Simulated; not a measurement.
# Bilayer T-SnSe2: surface electronic structure, part 2 of 4

Aim: the bands that angle-resolved photoemission would see on bilayer T-SnSe2, and the vacuum level.

DFT, PBEsol, plane-wave PAW, default files, scalar-relativistic (the session's first sound run).

So far, gap on the k-mesh (eV): step 2 (the crystal that the slab is cut from) 0.648.

## Step 3: Relaxing the atoms

System of this step: SnSe2. The cell holds 6 atoms: 4 Se and 2 Sn. Cell: a = 3.811 Å, b = 3.811 Å, c = 24.192 Å, α = 90.0°, β = 90.0°, γ = 120.0°. It derives from SnSe2. How the cell was made: sheets cut from a layered crystal; 2 sheets. Regions: L1, 1 atom (1 Se); L2, 1 atom (1 Sn); L3, 1 atom (1 Se); rest, 3 atoms (2 Se and 1 Sn). Vacuum lies along c.

Levels and vacuum steps follow bond lengths, so the atoms are relaxed first. A dispersion term is on, which sets the spacing of the sheets.

input.yaml reads:

```yaml
crystal:
  lattice:
    - [3.811, 0.0, 0.0]
    - [-1.9055, 3.300422814, 0.0]
    - [0.0, 0.0, 24.191728]
  atoms:
    - { symbol: Se, position: [0.333333333, 0.666666667, 0.689976673] }
    - { symbol: Sn, position: [0.0, 0.0, 0.626820209] }
    - { symbol: Se, position: [0.666666667, 0.333333333, 0.563663745] }
    - { symbol: Se, position: [0.333333333, 0.666666667, 0.436336255] }
    - { symbol: Sn, position: [0.0, 0.0, 0.373179791] }
    - { symbol: Se, position: [0.666666667, 0.333333333, 0.310023327] }
kpoints:
  mp_grid: { grid: [6, 6, 1] }
scf:
  occupations: { method: fermi_dirac, width: 0.02 }
  n_extra_bands: 8
hamiltonian:
  xc: pbesol
  pseudopotentials: { kind: paw }
  dispersion: d3bj
output:
  forces: true
  write_potential: true
  volumetric_format: []
relax:
  f_tol: 0.03
  max_steps: 45
```

Run with:

```bash
$ dft run input.yaml --threads 4 --pin off --max-ram 10240MiB --backend cpu --events-out ev --progress --plain --runs-dir out
```

Numbers of over 12 decimals in the logs are rounded to 6 here.

What it wrote:

```text
[...]
Crystal: 6 atoms, lattice volume = 304.281 Å³
Basis set: ecut = 420 eV, 5937 PW (Γ), exchange–correlation on 54×54×324 points (8 copies of the dense FFT grid, shifted against one another)
Bands: 54, of which v1, the nominal top of the filled ones, is band 46 counted from 1 (45 counted from 0)
Symmetry: 12 space group operations
[...]
k-points: 7 of 36
[...]
SCF iter   1: F=—  HF=-33599.894991 eV  |F-HF|=—  |Δ(HF+E_count)|=         —  Δρ=1.76e-3  dr2=2.07e-2  ethr=1.77e-3  ⟨swp⟩=8.9  Hψ=1594  notcnv=0
[...]
SCF iter   6: F=-33599.888322 eV  HF=-33599.888324 eV  |F-HF|=1.83e-6  |Δ(HF+E_count)|=   1.79e-5  Δρ=2.25e-5  dr2=3.12e-6  ethr=2.45e-8  ⟨swp⟩=12.6  Hψ=3629  notcnv=0
SCF 1 converged in 6 iterations: F = -33599.888322 eV  dr2 = 3.12e-6
[...]
relax step   1: F+E_penalty+E_count = -33599.88832237 eV  Δ(F+E_penalty+E_count) = +0.000e0 eV  max|allowed force component| = 6.303e-1 eV/Å  Δτ_max = 0.0000 Å  (6 SCF iters, dr2 threshold 2.25e-5 eV, accepted)
[...]
iter 1 solved again at ethr=7.78e-5 eV; its pass at ethr=3.10e-3 eV (dr2=7.16e-2 eV) is discarded
[...]
SCF iter   6: F=-33599.832277 eV  HF=-33599.832277 eV  |F-HF|=2.66e-7  |Δ(HF+E_count)|=   5.07e-6  Δρ=1.59e-5  dr2=1.06e-6  ethr=2.70e-8  ⟨swp⟩=12.0  Hψ=3556  notcnv=0
SCF 2 converged in 6 iterations: F = -33599.832277 eV  dr2 = 1.06e-6
relax step   2: F+E_penalty+E_count = -33599.83227680 eV  Δ(F+E_penalty+E_count) = +5.605e-2 eV  max|allowed force component| = 8.251e-1 eV/Å  Δτ_max = 0.1945 Å  (6 SCF iters, dr2 threshold 2.48e-5 eV, rejected (line search))
SCF iter   1: F=—  HF=-33599.970657 eV  |F-HF|=—  |Δ(HF+E_count)|=         —  Δρ=2.81e-3  dr2=2.40e-2  ethr=2.49e-4  ⟨swp⟩=5.1  Hψ=902  notcnv=0  defer=22
[...]
SCF iter   7: F=-33599.962837 eV  HF=-33599.962837 eV  |F-HF|=1.01e-8  |Δ(HF+E_count)|=   1.60e-7  Δρ=3.68e-6  dr2=5.51e-8  ethr=1.09e-10  ⟨swp⟩=10.3  Hψ=2964  notcnv=0
SCF 3 converged in 7 iterations: F = -33599.962837 eV  dr2 = 5.51e-8
  Residual-converged pass: ⟨swp⟩=1.0  Hψ=406  notcnv=0  max |occ|·‖R‖ = 6.9e-9 eV (tolerance 1.0e-8 eV)  dr2=5.51e-8  dr2_onsite=1.17e-8  max |Δocc| = 5.4e-17
relax step   3: F+E_penalty+E_count = -33599.96283701 eV  Δ(F+E_penalty+E_count) = -7.451e-2 eV  max|allowed force component| = 6.384e-2 eV/Å  Δτ_max = 0.0937 Å  (7 SCF iters, accepted)
[...]
relax step   4: F+E_penalty+E_count = -33599.98780023 eV  Δ(F+E_penalty+E_count) = -2.496e-2 eV  max|allowed force component| = 4.332e-2 eV/Å  Δτ_max = 0.0972 Å  (7 SCF iters, accepted)
[...]
relax step   5: F+E_penalty+E_count = -33599.98916130 eV  Δ(F+E_penalty+E_count) = -1.361e-3 eV  max|allowed force component| = 3.941e-2 eV/Å  Δτ_max = 0.0075 Å  (6 SCF iters, accepted)
SCF iter   1: F=—  HF=-33600.008715 eV  |F-HF|=—  |Δ(HF+E_count)|=         —  Δρ=5.40e-3  dr2=5.09e-2  ethr=5.98e-4  ⟨swp⟩=5.4  Hψ=1008  notcnv=0  defer=15
[...]
SCF iter   7: F=-33599.997402 eV  HF=-33599.997402 eV  |F-HF|=3.19e-8  |Δ(HF+E_count)|=   2.72e-7  Δρ=4.19e-6  dr2=6.53e-8  ethr=1.09e-10  ⟨swp⟩=8.9  Hψ=2778  notcnv=0
SCF 6 converged in 7 iterations: F = -33599.997402 eV  dr2 = 6.53e-8
relax step   6: F+E_penalty+E_count = -33599.99740248 eV  Δ(F+E_penalty+E_count) = -8.241e-3 eV  max|allowed force component| = 1.804e-2 eV/Å  Δτ_max = 0.1201 Å  (7 SCF iters, accepted)
NSCF: frozen V_eff on 7 k-points
the band table was solved once a step of the walk had ended and its energy, with any forces and stress, was formed, with the checks that follow a solve (1960 applications of the Hamiltonian). They found nothing against the state; the energy, forces and stress were not computed again (output.eigenvalues in the input reference)
SCF converged after 7 iterations
Free energy (F): -33599.997402 eV
[...]
Internal energy: -33599.997402 eV  (E = F + TS)
E sigma→0 (E₀):  -33599.997402 eV
Entropy (-TS):   -0.000000 eV (-0.000 meV/atom)
Fermi energy:    1.532640 eV
[...]
--- Forces (eV/Å), atoms counted from 1 ---
  atom   1  Se    -0.00000000     0.00000000     0.00021785
  atom   2  Sn     0.00000000     0.00000000     0.01522239
  atom   3  Se     0.00000000     0.00000000     0.01803857
  atom   4  Se     0.00000000     0.00000000    -0.01803857
  atom   5  Sn    -0.00000000     0.00000000    -0.01522239
  atom   6  Se    -0.00000000     0.00000000    -0.00021785
  max |Σ_I F_I| component: 3.90e-18 eV/Å
--- Band table (eV; the first three rows and the last of 7) ---
  k-point 0: bands = [... 42 lower, 0.8324, 0.8324, 1.0324, 1.0324, 2.4084, 3.4169, 4.0548, 4.2833, ... 4 higher]
  k-point 1: bands = [... 42 lower, -0.0634, 0.8138, 1.0902, 1.1638, 3.0440, 3.5595, 4.8133, 5.2658, ... 4 higher]
  k-point 2: bands = [... 42 lower, 0.0180, 0.5191, 0.6157, 1.0257, 2.2132, 2.6887, 5.1150, 5.3327, ... 4 higher]
  k-point 6: bands = [... 42 lower, -0.4289, -0.4289, 0.7482, 0.7482, 2.2910, 3.4218, 5.9173, 5.9173, ... 4 higher]
--- Relaxed structure (6 steps of the walk, 5 accepted, 0 SCFs on fresh bases) ---
  F+E_penalty+E_count = -33599.99740248 eV   max|allowed force component| = 1.804e-2 eV/Å
  atoms:
    - { symbol: Se, position: [0.333333, 0.666667, 0.681276] }
    - { symbol: Sn, position: [0, 0, 0.616181] }
    - { symbol: Se, position: [0.666667, 0.333333, 0.550832] }
    - { symbol: Se, position: [0.333333, 0.666667, 0.449168] }
    - { symbol: Sn, position: [0, 0, 0.383819] }
    - { symbol: Se, position: [0.666667, 0.333333, 0.318724] }
```

Elapsed: 9.8 s, on 4 threads of Arm Neoverse V1, shared host; peak memory 0.77 GiB.

Relaxation path:

| step | energy less that of the first step (eV) | largest force component (eV/Å) |
| --- | --- | --- |
| 1 | 0.0000 | 0.6303 |
| 2 | 0.0560 | 0.8251 |
| 3 | -0.0745 | 0.0638 |
| 4 | -0.0995 | 0.0433 |
| 5 | -0.1008 | 0.0394 |
| 6 | -0.1091 | 0.0180 |

Relaxation step 2 was tried and not accepted.

Forces are held to the 12 operations that the run works with; a distortion that breaks them can't arise in this run.

The atoms that moved most (Å):

| atom | dx | dy | dz | length |
| --- | --- | --- | --- | --- |
| Se4 | 0.000 | 0.000 | 0.310 | 0.310 |
| Se3 | 0.000 | 0.000 | -0.310 | 0.310 |
| Sn2 | 0.000 | 0.000 | -0.257 | 0.257 |
| Sn5 | 0.000 | 0.000 | 0.257 | 0.257 |
| Se6 | 0.000 | 0.000 | 0.210 | 0.210 |
| Se1 | 0.000 | 0.000 | -0.210 | 0.210 |

The relaxed structure:

```cif
data_structure
_symmetry_space_group_name_H-M 'P 1'
_symmetry_Int_Tables_number 1
_cell_length_a 3.8110
_cell_length_b 3.8110
_cell_length_c 24.1917
_cell_angle_alpha 90.000
_cell_angle_beta 90.000
_cell_angle_gamma 120.000
_cell_volume 304.28
loop_
_atom_site_label
_atom_site_type_symbol
_atom_site_fract_x
_atom_site_fract_y
_atom_site_fract_z
_atom_site_occupancy
Se1 Se 0.33333 0.66667 0.68128 1
Sn2 Sn 0.00000 0.00000 0.61618 1
Se3 Se 0.66667 0.33333 0.55083 1
Se4 Se 0.33333 0.66667 0.44917 1
Sn5 Sn 0.00000 0.00000 0.38382 1
Se6 Se 0.66667 0.33333 0.31872 1
```

This step gave:

| Item | Value |
| --- | --- |
| free energy | -33599.9974 eV |
| Fermi energy | 1.533 eV |
| gap on the k-mesh | 0.6372 eV |
| ionisation potential, upper face | 5.870 eV |
| upper vacuum level less the lowest empty level (Kohn–Sham affinity) | 5.232 eV |
| ionisation potential, lower face | 5.870 eV |

The relaxation ends 18 meV an atom lower, with a largest force component of 0.018 eV/Å.

[end of part 2 of 4]

[Logs are printed without paths, hosts, clocks, repeated set-up lines and the standing remarks that a program may print on its own settings, such as how far it seeks lower states.]

[Hosts, paths, dates, database ids (printed as entryN), source tags and the programs' standing remarks are cut or masked in the printed files.]

[Maps of the electrostatic potential energy from the program leave out the sawtooth potential of an applied field or a dipole correction, so their vacuum need not be flat; work functions include it.]
